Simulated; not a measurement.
# V_Sr in SrO (Fm-3m), charge +1, part 2 of 2

How does the lattice of SrO (Fm-3m) respond to V_Sr at charge +1, and which states lie at the filling edge? The model is a cell of 54 host atoms with 1 Sr taken out.

Plane-wave PAW DFT, r2SCAN; relaxation and single points of a defect supercell at fixed charge in a uniform background.

So far: Set-up; Geometry, r2SCAN.

**3. Levels and charges at this geometry**

Level of this step: plane-wave PAW DFT, r2SCAN; single point of a charged defect supercell on the structure relaxed with r2SCAN; PAW set soft_1.

Defect states can disperse in a cell of this size, so the energy is taken again at a 2×2×2 shifted mesh, on the relaxed structure. This run also reports how far each state near the gap is spread, and the spin density at the nuclei.

The sampling is now a 2×2×2 shifted mesh.

qp1_M3.point/input.yaml

```yaml
crystal:
  checkpoint: "../qp1_M3.relax.run"
  host: checkpoint
total_charge: 1
basis:
  ecutwfc: 500
  xc_grid: 2
hamiltonian:
  xc: r2scan
  pseudopotentials: { kind: paw, paw: { folder: soft_1 } }
kpoints:
  mp_grid: { grid: [2, 2, 2], shift: [0.5, 0.5, 0.5] }
magnetization:
  spin_polarized: true
  initial_magnetization: 3
  spin_locking: { lock_magnetization: hard }
scf:
  occupations: { method: fermi_dirac, width: 0.01 }
  max_iter: 80
output:
  forces: true
  eigenvalues: true
  charged_corrections:
    epsilon: 3.86
    static_epsilon: 21.43
    defect_position: [0.5, 0.5, 0.5]
  eigenstates: { localisation: true }
  populations: true
  efg: {}
checkpoint:
  read: "../qp1_M3.relax.run"
  write: "../qp1_M3.point.run"
  compress: false
  write_wavefunctions: false
  write_every: 100000
```

The run is started by

```
> dft run input.yaml --threads 4 --pin off --max-ram 15073MiB --backend cpu --events-out ev --progress --plain --runs-dir out
```

Numbers of over 12 decimals in the logs are rounded to 6 here.

What it wrote:

```text
[...]
crystal.checkpoint: the structure is that of <dir>, a `relax` run, at its step 4: its result, under r2scan at a charge of 1 e; 53 atoms read, 0 with a starting moment; crystal.structure_sha256 for this input is
Sr: output.efg is read without spin–orbit coupling, which moves field gradients at and beside such atoms by some per cent and up to a factor of two; PAW files take it under magnetization.noncollinear and magnetization.spin_orbit
[...]
Crystal: 53 atoms, lattice volume = 927.516 Å³
Basis set: ecut = 500 eV, 23505 PW (Γ), exchange–correlation on 160×160×160 points (8 copies of the dense FFT grid, shifted against one another)
Bands: 265, of which v1, the nominal top of the filled ones, is band 211 counted from 1 (210 counted from 0)
Symmetry: 1 space group operations
[...]
k-points: 4 of 8 (time reversal used)
[...]
Stability of the state it starts from, as read at its close in the collinear treatment: not read, because the mixer in use, unlike msr1, does not test its closes by its own steps (another_mixer); its run was given moments
Starting moments: Σ|m| = 3 μB on 53 of 53 sites; this step starts from the density that it was given
[...]
SCF iter   1: F=—  HF=-107874.393937 eV  |F-HF|=—  |Δ(HF+E_count)|=         —  Δρ=3.00e-3 (↑2.12e-4 ↓3.00e-3)  dr2=7.50e-2  dr2_τ=1.05e-3  dr2_m=1.96e-2  M=3.000 μB ∫|m|=3.565 μB  β_m=1.20  ethr=1.87e-5  ⟨swp⟩=12.0  Hψ=19723  notcnv=0  defer=25
[...]
spin=Collinear: Kerker preconditioning applied to the charge; magnetization (m = ρ↑ − ρ↓) channel mixes plain (no charge-response kernel on spin).
SCF iter   2: F=—  HF=-107874.399981 eV  |F-HF|=—  |Δ(HF+E_count)|=   6.04e-3  Δρ=1.62e-3 (↑1.01e-3 ↓1.62e-3)  dr2=5.20e-2  dr2_τ=1.84e-4  dr2_m=1.26e-3  M=3.000 μB ∫|m|=3.555 μB  β_m=1.20  ethr=1.78e-5  ⟨swp⟩=4.0  Hψ=4173  notcnv=0  defer=94  κ⁻¹=1.0e0(r=1)
[...]
SCF iter  28: F=-107874.406413 eV  HF=-107874.406413 eV  |F-HF|=6.78e-9  |Δ(HF+E_count)|=   1.27e-8  Δρ=9.71e-7 (↑6.59e-7 ↓9.71e-7)  dr2=2.11e-8  dr2_τ=3.39e-10  dr2_m=1.42e-9  M=3.000 μB ∫|m|=3.553 μB  ethr=1.61e-11  ⟨swp⟩=3.5  Hψ=4948  notcnv=0
SCF 1 converged in 28 iterations: F = -107874.406413 eV  dr2 = 2.11e-8
[...]
this state was not tested for a lower state beside it, because the mixer in use, unlike msr1, does not test its closes by its own steps (another_mixer; see scf.mixing.algorithm and scf.lower_state_search)
SCF converged after 28 iterations
Magnetization: 3.0000 μB (212.0000 up, 209.0000 down)
Absolute magnetization: 3.5486 μB (∫|ρ↑−ρ↓|, with the PAW one-centre terms)
[...]
Per-site moments (μB) at R_I (Å): [(-0.00117237, 1.062130), (0.236831, 1.055631), (-0.00106452, 1.061833), [... 50 left out ...]
Free energy (F): -107874.406413 eV
[...]
Internal energy: -107874.396891 eV  (E = F + TS)
E sigma→0 (E₀):  -107874.401652 eV
Entropy (-TS):   -0.009522 eV (-0.180 meV/atom)
Fermi energy:    6.959930 (↑ 9.099612, ↓ 6.959929) eV
[...]
--- Forces (eV/Å), atoms counted from 1 ---
  atom   1  Sr     0.00352374     0.03415654    -0.00579277
  atom   2  O     -0.00410315    -0.00416233    -0.00689603
  [... 22 atoms left out ...]
  atom  25  Sr    -0.03065215    -0.02530546    -0.00919585
  [... 3 atoms left out ...]
  atom  29  O     -0.01822210    -0.01339647     0.01164696
  atom  30  Sr     0.01411614    -0.03204151     0.03116260
  [... 2 atoms left out ...]
  atom  33  O     -0.01287224     0.01082060    -0.01456049
  [... 1 atom left out ...]
  atom  35  O     -0.01096135     0.01382146     0.02120668
  [... 2 atoms left out ...]
  atom  38  Sr    -0.04032947     0.03321752    -0.00838121
  [... 5 atoms left out ...]
  atom  44  Sr     0.00576082     0.02748641     0.02834418
  atom  45  O      0.01069004    -0.01394401    -0.02016266
  [... 1 atom left out ...]
  atom  47  O      0.01393933    -0.01333671     0.01480240
  [... 3 atoms left out ...]
  atom  51  O      0.01882381     0.01370944    -0.00921210
  [... 2 atoms left out ...]
  max |Σ_I F_I| component: 9.86e-3 eV/Å
--- PAW observables at the nuclei: V_zz in 10²¹ V/m², potentials from the cell's mean, atoms counted from 1 ---
  [... 48 lines on atoms farther from the defect left out ...]
  atom  25  Sr V_zz =    +1.955724   η = 0.8032   by run symmetry: allowed
            electrostatic potential = -5510.735646 V   contact ρ = 414135.315630 e/Å³   contact ρ_s (e/Å³): all electrons -0.218971, valence -0.210404
  [... 6 lines on atoms farther from the defect left out ...]
  atom  29  O  V_zz =    +6.594968   η = 0.0658   by run symmetry: allowed
[...]
atom  30  Sr V_zz =    +1.940452   η = 0.8581   by run symmetry: allowed
[...]
atom  33  O  V_zz =    +6.307796   η = 0.0859   by run symmetry: allowed
[...]
atom  35  O  V_zz =    +6.367565   η = 0.0732   by run symmetry: allowed
[...]
atom  38  Sr V_zz =    +1.943449   η = 0.8464   by run symmetry: allowed
[...]
atom  44  Sr V_zz =    +1.949335   η = 0.8079   by run symmetry: allowed
[...]
atom  45  O  V_zz =    +6.507415   η = 0.0702   by run symmetry: allowed
[...]
atom  47  O  V_zz =    +6.233794   η = 0.0876   by run symmetry: allowed
[...]
atom  51  O  V_zz =    +6.345462   η = 0.0714   by run symmetry: allowed
[...]
--- Charged-cell corrections in eV (Makov–Payne, q = +1.000 e, ε = 3.860 of the electrons, 21.430 with the ions) ---
[...]
E_corr1          = +0.552417  (monopole, q²α_M/2εL)
  F Makov-Payne    = n/a  (the rows are of the electrons' constant alone; dft place-levels tells what screens the charge)
[...]
--- Band table (eV; the first three rows and the last of 8) ---
[...]
[... further k-points left out ...]
--- Löwdin populations: 53 sites ---
  site symbol       q [e]    m [muB]
     0     Sr      8.3263    -0.0026
     1      O      7.2613     0.2462
  [... 22 atoms left out ...]
    24     Sr      8.3160    -0.0053
  [... 3 atoms left out ...]
    28      O      7.2205     0.3021
    29     Sr      8.3159    -0.0050
  [... 2 atoms left out ...]
    32      O      7.2252     0.2946
  [... 1 atom left out ...]
    34      O      7.2248     0.2949
  [... 2 atoms left out ...]
    37     Sr      8.3158    -0.0051
  [... 5 atoms left out ...]
    43     Sr      8.3161    -0.0052
    44      O      7.2221     0.2995
  [... 1 atom left out ...]
    46      O      7.2265     0.2923
  [... 3 atoms left out ...]
    50      O      7.2253     0.2938
  [... 2 atoms left out ...]
  spilling = 0.017227 (of n_electrons = 421.000000)
```

The job ended after 8.4 min (4 threads of Arm Neoverse V1, shared host; peak memory 6.3 GiB).

Under r2SCAN at a 2×2×2 shifted mesh the largest force component on this structure is 0.04 eV/Å.

States next to the filling edge at the first k-point, on the run's own zero (eigenstates.tsv). The participation number counts the atoms that a state is spread over, of 53; bands count from 0.

```
spin  band  energy (eV)  occupation  participation  largest share on  share
down   202        6.874        1.00           23.9               O26   0.05
down   203        6.894        1.00           23.0               O39   0.07
down   204        6.896        1.00           21.4               O27   0.08
down   205        6.898        1.00           22.0               O27   0.07
down   206        6.915        0.99           23.1                O8   0.06
down   207        6.942        0.86           18.2               O29   0.08
down   208        6.988        0.06           24.2               O53   0.06
down   209        6.993        0.04           23.5               O41   0.06
down   210        7.120        0.00            8.7               O33   0.21
down   211        7.124        0.00            8.5               O29   0.18
down   212       11.538        0.00           46.0              Sr52   0.03
  up   206        6.762        1.00           21.7               O26   0.07
  up   207        6.764        1.00           18.0               O22   0.09
  up   208        6.769        1.00           23.8               O24   0.07
  up   209        6.814        1.00           21.9               O41   0.07
  up   210        6.862        1.00           22.9               O41   0.06
  up   211        6.864        1.00           22.7               O27   0.06
  up   212       11.540        0.00           46.1              Sr52   0.03
  up   213       11.577        0.00           46.3              Sr52   0.03
  up   214       11.580        0.00           46.5              Sr42   0.03
  up   215       11.992        0.00           50.6               O29   0.03
  up   216       12.081        0.00           44.3              Sr48   0.04
```

Valence electrons by atom (Löwdin), nearest atoms first, with the excess over far atoms of the same element, which can also hold differences between inequivalent host sites (the log counts sites from 0):

```
atom  distance from the centre (Å)  electrons  excess
 O45                          2.79      7.222  -0.109
 O51                          2.79      7.225  -0.106
 O47                          2.79      7.226  -0.104
 O33                          2.79      7.225  -0.106
 O29                          2.79      7.220  -0.110
 O35                          2.80      7.225  -0.106
Sr38                          3.60      8.316  -0.007
Sr44                          3.60      8.316  -0.007
```

The largest moments in the atoms' spheres: O29 0.28, O45 0.28, O35 0.27, O33 0.27, O51 0.27, O47 0.27 μB.

Contact couplings A = (2/3) μ0 ge μB gN μN ρs / (2S h), for each element's most abundant magnetic isotope:

```
atom  isotope  distance from the centre (Å)  contact spin density (e/Å³)  A (MHz)
 O29      17O                          2.79                        0.251     -7.5
 O45      17O                          2.79                        0.249     -7.5
 O35      17O                          2.80                        0.245     -7.3
 O33      17O                          2.79                        0.245     -7.3
 O51      17O                          2.79                        0.244     -7.3
 O47      17O                          2.79                        0.243     -7.3
  O2      17O                          7.74                        0.223     -6.7
Sr25     87Sr                          3.60                       -0.219      2.1
 Sr9     87Sr                          3.61                       -0.218      2.1
Sr28     87Sr                          3.60                       -0.218      2.1
```

From the caveats of place-levels on the r2SCAN run of this state at a 2×2×2 shifted mesh, each cut to its opening words:

- charge +1 (3 μB): it parts from the run at its places by a charge that spreads by about 2.6 Å along one vector (1.5 Å or more is wide), by its potential at epsilon 3.86, taken [...]
- charge +1 (3 μB): a band-filling correction moves a carrier to the host's band edge, which changes its energy by -0.086 eV
- charge +1 (3 μB): its alignment with the host at atomic sites is doubtful: the cell is too small to show whether the defect's potential has decayed: take a larger one
- charge +1 (3 μB): flagged: stability check not made

**4. Outcome**

| Item | Value |
| --- | --- |
| charge | +1 |
| total moment | 3.00 μB, locked in the input |
| energy gained in the first finished relaxation of this state as set up | 0.99 eV, from the randomly displaced start |
| largest displacement from the ideal sites | 0.21 Å |
| atoms nearest to the centre | O 2.79, O 2.79, O 2.79, O 2.79, O 2.79, O 2.80 Å |
| states at the filling edge | filled in part |
| largest moment in an atom's sphere | 0.28 μB on O29; 5 others come within a tenth of that |

What this shows: At charge +1 the cell relaxes by 0.99 eV from its start (a figure that depends in part on that start) in its first finished relaxation; after the last one (r2SCAN) atoms stand up to 0.21 Å from the ideal sites. place-levels (r2SCAN) holds charge +1 at 3 μB (lowest) and 1 μB (0.03 eV over the lowest), and puts (+1/0) at 0.00 eV (with band filling) above the valence top, with a gap of 3.80 eV. The energy fell by 0.989 eV from the randomly displaced start; against the sites as typed, O35 ends farthest off, by 0.21 Å, once the mean shift is taken out. Against a neutral run at the same places, place-levels reads the difference in charge as wide (2.56 Å where it is widest against the cell, wide from 1.55 Å); the carrier so read can be that of either run. Under r2SCAN at a 2×2×2 shifted mesh, some levels at the filling edge are filled in part, under a smearing of 0.01 eV. Under r2SCAN at a 2×2×2 shifted mesh, the place-levels run that reads this state adds a band-filling term of -0.09 eV, which it does where it finds carriers beyond a band edge of the host. Under r2SCAN the spin or a carrier reads as spread out; as far as it is, those hyperfine couplings shrink as the cell grows and aren't those of a centre alone. Keep in mind: r2SCAN makes the gap too small and tends to spread out bound carriers.

[Logs are printed without paths, hosts, clocks, repeated set-up lines and the standing remarks that a program may print on its own settings, such as how far it seeks lower states.]

[Hosts, paths, dates, database ids (printed as entryN), source tags and the programs' standing remarks are cut or masked in the printed files.]

[A defect's name tells the site on which it was built; relaxed atoms can leave that site.]

[For some hosts the program warned that the k-mesh of the response run may be too coarse for force constants and the static dielectric constant; such warnings are not shown here.]
